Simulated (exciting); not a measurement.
# SrHfO3: the O K edge from the Bethe–Salpeter equation, part 2 of 2

Aim: the O K absorption edge of SrHfO3 with the electron–hole interaction treated explicitly, and what each term of the kernel does.

exciting sodium; X-ray absorption, core-level Bethe-Salpeter equation, exchange and statically screened direct term, Tamm-Dancoff, all-electron LAPW+lo LDA.

So far. Step 5 (Independent particles): Maxima (height): 2.5 eV (0.54), 4.3 eV (0.58), 10.0 eV (0.60) and 16.9 eV (0.29). Against the singlet run the r.m.s. difference is 77 %. Moving the earlier curve by +2.7 eV leaves 34 %. The highest maximum lies at 10.0 eV (0.60), against 0.8 eV (1.00). Step 6 (Exchange alone): Maxima (height): 2.5 eV (0.51), 4.3 eV (0.58), 10.0 eV (0.60) and 16.9 eV (0.29). The spectrum differs from the independent-particle run by 4 % r.m.s.

## Step 7: A changed run

In this try the input is made faulty on purpose, to show what that does.

Input file input.xml:

```
<input>
  <title>SrHfO3</title>
  <structure speciespath="." autormt="false" epslat="1.0e-5">
    <crystal>
      <basevect>7.7739553301 0.0000000000 0.0000000000</basevect>
      <basevect>0.0000000000 7.7739553301 0.0000000000</basevect>
      <basevect>0.0000000000 0.0000000000 7.7739553301</basevect>
    </crystal>
    <species speciesfile="Hf.xml" rmt="2.186">
      <atom coord="0.0000000000 0.0000000000 0.0000000000"/>
    </species>
    <species speciesfile="Sr.xml" rmt="2.404">
      <atom coord="0.5000000000 0.5000000000 0.5000000000"/>
    </species>
    <species speciesfile="O.xml" rmt="1.585">
      <atom coord="0.0000000000 0.0000000000 0.5000000000"/>
      <atom coord="0.0000000000 0.5000000000 0.0000000000"/>
      <atom coord="0.5000000000 0.0000000000 0.0000000000"/>
    </species>
  </structure>
  <groundstate do="skip" xctype="LDA_PW" ngridk="4 4 4" rgkmax="7" gmaxvr="14" nempty="8" swidth="0.001" maxscl="100" epsengy="1e-5"/>
  <xs xstype="BSE" ngridk="4 4 4" ngridq="4 4 4" vkloff="0.097 0.273 0.493" rgkmax="7" nempty="39" gqmax="3" lmaxapwwf="5" lmaxemat="2" broad="0.01654" tevout="true">
    <energywindow intv="18.057 19.674" points="439"/>
    <screening screentype="full" nempty="3"/>
    <BSE xas="true" xasspecies="3" xasatom="1" xasedge="K" bsetype="singlet" nstlxas="1 35"/>
    <qpointset>
      <qpoint>0 0 0</qpoint>
    </qpointset>
    <plan>
      <doonly task="scrgeneigvec"/>
      <doonly task="scrwritepmat"/>
      <doonly task="screen"/>
      <doonly task="scrcoulint"/>
    </plan>
  </xs>
</input>
```

Run with:

```console
OMP_NUM_THREADS=1 mpirun -n 2 exciting
```

Numbers of over 12 decimals in the logs are rounded to 6 here.

Output:

```text
| EXCITING SODIUM started for task scrgeneigvec ( 401)                         =
One-shot GS runs for BSE calculations
One-shot GS runs for k+qmt/2 grids
Info(xsgeneigvec): Generating eigenvectors for Q-point      1
Using screening GS parameters.
Info(xsgeneigvec): Generation of eigenvectors finished
| EXCITING SODIUM started for task scrwritepmat ( 420)                         =
Info(writepmatxs): Momentum matrix elements finished
Info(scrwritepmat): Momentum matrix elements for screening finished
| EXCITING SODIUM started for task screen ( 430)                               =
Info(screenlauncher): Calculating screening for unshifted q-grid.
Info(screenlauncher): Number of q points:      10
Info(screenlauncher): lowest (partially)  unoccupied state:     28
Info(screenlauncher): highest (partially) occupied state  :     27
Info(screenlauncher): number of occupied states considered:   27
Info(screenlauncher): number of unoccupied states considered:    4
Info(screenlauncher): Starting loop over q-points
Info(screenlauncher): Screening for unshifted q-grid finished
Info(screenlauncher): Screening finished
| EXCITING SODIUM started for task scrcoulint ( 440)                           =
Info(scrcoulintlauncher): Setting up screened Coulomb interaction matrix W.
Info(scrcoulintlauncher): Using momentum transfer vectors from list :   1 to  1
Info(scrcoulintlauncher): Calculating screened Coulomb interaction matrix W
Info(scrcoulintlauncher): Momentum transfer list index: iqmt=  1
Info(scrcoulintlauncher): Momentum transfer: vqmtl=   0.000   0.000   0.000
Info(scrcoulintlauncher): Calculating RR block of W
Info(scrcoulint): Inspecting occupations...
Info(setranges_modxs): Number of non-reduced k-points:       64
Info(setranges_modxs): Number of states considered:       67
Info(setranges_modxs): Number of (partially) occupied states:        2
Info(setranges_modxs): Highest (partially) occupied states:       27
Info(setranges_modxs): Number of (partially) unoccupied states:       40
Info(setranges_modxs): Lowest (partially) unoccupied states:       28
Info(scrcoulint): Selecting transitions...
Info(select_transitions): Inspecting transitions in the  band interval:
  lowest occupied state:   1
  highest occupied state:   2
  lowest unoccupied state:  28
  highest unoccupied state:  62
  Opening gap with a scissor of:      0.000/H      0.000/eV
Info(select_transitions): Number of participating transitions:    4480
Info(scrcoulint): Size of file SCCLI will be about     0.151873 GB
Info(scrcoulint): Using q-grid
Info(scrcoulint): Number of reduced q-points:     10
Info(scrcoulint): Number of non-reduced q-points:     64
```

Elapsed: 10 min, on 2 MPI ranks of Arm Neoverse V2, shared host.

The run was cut off at its time limit.

What this input changed: empty states in the screening from 61 to 3.

## Step 8: Shipped basis

Changed against the first singlet run: added local orbitals (Ha) from 0.9 to none.

input.xml, as its differences from that of step 7:

```diff
@@ -22,4 +22,4 @@
   <xs xstype="BSE" ngridk="4 4 4" ngridq="4 4 4" vkloff="0.097 0.273 0.493" rgkmax="7" nempty="39" gqmax="3" lmaxapwwf="5" lmaxemat="2" broad="0.01654" tevout="true">
-    <energywindow intv="18.057 19.674" points="439"/>
-    <screening screentype="full" nempty="3"/>
+    <energywindow intv="18.059 19.676" points="439"/>
+    <screening screentype="full" nempty="61"/>
     <BSE xas="true" xasspecies="3" xasatom="1" xasedge="K" bsetype="singlet" nstlxas="1 35"/>
@@ -29,2 +29,4 @@
     <plan>
+      <doonly task="xsgeneigvec"/>
+      <doonly task="writepmatxs"/>
       <doonly task="scrgeneigvec"/>
@@ -33,2 +35,3 @@
       <doonly task="scrcoulint"/>
+      <doonly task="exccoulint"/>
     </plan>
```

Run with:

```console
OMP_NUM_THREADS=1 mpirun -n 2 exciting
```

Output:

```text
| EXCITING SODIUM started for task xsgeneigvec ( 301)                          =
One-shot GS runs for BSE calculations
One-shot GS runs for k+qmt/2 grids
Info(xsgeneigvec): Generating eigenvectors for Q-point      1
Info(xsgeneigvec): Generation of eigenvectors finished
| EXCITING SODIUM started for task writepmatxs ( 320)                          =
Info(writepmatxs): Momentum matrix elements finished
| EXCITING SODIUM started for task scrgeneigvec ( 401)                         =
One-shot GS runs for BSE calculations
One-shot GS runs for k+qmt/2 grids
Info(xsgeneigvec): Generating eigenvectors for Q-point      1
Using screening GS parameters.
Info(xsgeneigvec): Generation of eigenvectors finished
| EXCITING SODIUM started for task scrwritepmat ( 420)                         =
Info(writepmatxs): Momentum matrix elements finished
Info(scrwritepmat): Momentum matrix elements for screening finished
| EXCITING SODIUM started for task screen ( 430)                               =
Info(screenlauncher): Calculating screening for unshifted q-grid.
Info(screenlauncher): Number of q points:      10
Info(screenlauncher): lowest (partially)  unoccupied state:     28
Info(screenlauncher): highest (partially) occupied state  :     27
Info(screenlauncher): number of occupied states considered:   27
Info(screenlauncher): number of unoccupied states considered:   62
Info(screenlauncher): Starting loop over q-points
```

Run time: 5.3 min. Hardware: 2 MPI ranks.

The run was cut off at its time limit.

## Step 9: The levels of theory side by side

| level | curve passes 0.15 (eV) | highest maximum (eV) | its height |
| --- | --- | --- | --- |
| IP | 1.4 | 10.0 | 0.60 |
| RPA | 1.5 | 10.0 | 0.60 |
| singlet | -1.1 | 0.8 | 1.00 |

| E (eV) | IP | RPA | singlet |
| --- | --- | --- | --- |
| -4.0 | 0.01 | 0.01 | 0.02 |
| -3.0 | 0.01 | 0.01 | 0.03 |
| -2.0 | 0.02 | 0.01 | 0.06 |
| -1.0 | 0.02 | 0.02 | 0.18 |
| 0.0 | 0.05 | 0.05 | 0.74 |
| 1.0 | 0.11 | 0.11 | 0.91 |
| 2.0 | 0.31 | 0.28 | 0.43 |
| 3.0 | 0.46 | 0.44 | 0.36 |
| 4.0 | 0.54 | 0.53 | 0.29 |
| 5.0 | 0.44 | 0.45 | 0.43 |
| 6.0 | 0.27 | 0.27 | 0.32 |
| 7.0 | 0.25 | 0.25 | 0.40 |
| 8.0 | 0.22 | 0.22 | 0.39 |
| 9.0 | 0.38 | 0.36 | 0.28 |
| 10.0 | 0.60 | 0.59 | 0.18 |
| 11.0 | 0.43 | 0.45 | 0.11 |
| 12.0 | 0.23 | 0.25 | 0.10 |
| 13.0 | 0.18 | 0.19 | 0.11 |
| 14.0 | 0.14 | 0.15 | 0.22 |
| 15.0 | 0.21 | 0.21 | 0.21 |
| 16.0 | 0.24 | 0.24 | 0.17 |
| 17.0 | 0.28 | 0.29 | 0.11 |
| 18.0 | 0.18 | 0.19 | 0.11 |
| 19.0 | 0.18 | 0.18 | 0.09 |
| 20.0 | 0.15 | 0.15 | 0.07 |
| 21.0 | 0.10 | 0.10 | 0.06 |
| 22.0 | 0.10 | 0.10 | 0.09 |

## Step 10: Summary of results

| Item | Value |
| --- | --- |
| absorber and edge | O K, atom 3 |
| surroundings | 2 Hf at 2.06 Å (linear, site symmetry 4/mmm) |
| first bright state | -0.18 eV from the Kohn–Sham onset, on this mesh |
| highest maximum | 0.8 eV |
| cost of the BSE run | 34 min on 2 MPI ranks of Arm Neoverse V2, shared host; the last task ran on as many threads |

What this shows: Is a core exciton bound? Undecided on this mesh: the first bright state (over 5 % of the brightest) lies at -0.18 eV from the Kohn–Sham onset and at -0.37 eV from the lowest bare transition of its own mesh; weaker or dark states reach down to -0.42 eV. Exchange alone changes the independent-particle spectrum by 4 % r.m.s. Binding energies aren't converged on 64 k points, and fine structure above the first lines is partly noise of the mesh. Exchange and the short-range direct term aren't converged in the kernel cutoff. The zero comes from the unshifted 4×4×4 ground-state mesh; it is exact only where the band minimum lies on that mesh. The Kohn–Sham onset, 503 eV, is no photon energy: the scale needs a rigid shift. No quasiparticle correction widens the gap or stretches the bands. Vibrations and energy-dependent lifetimes are left out. The structure is a published determination, not relaxed.

[Banner, clock and machine lines of the logs are left out without a mark of their own.]

[Logs are printed without paths, hosts, clocks, repeated set-up lines and the standing remarks that a program may print on its own settings, such as how far it seeks lower states.]

[Hosts, paths, dates, database ids (printed as entryN), source tags and the programs' standing remarks are cut or masked in the printed files.]
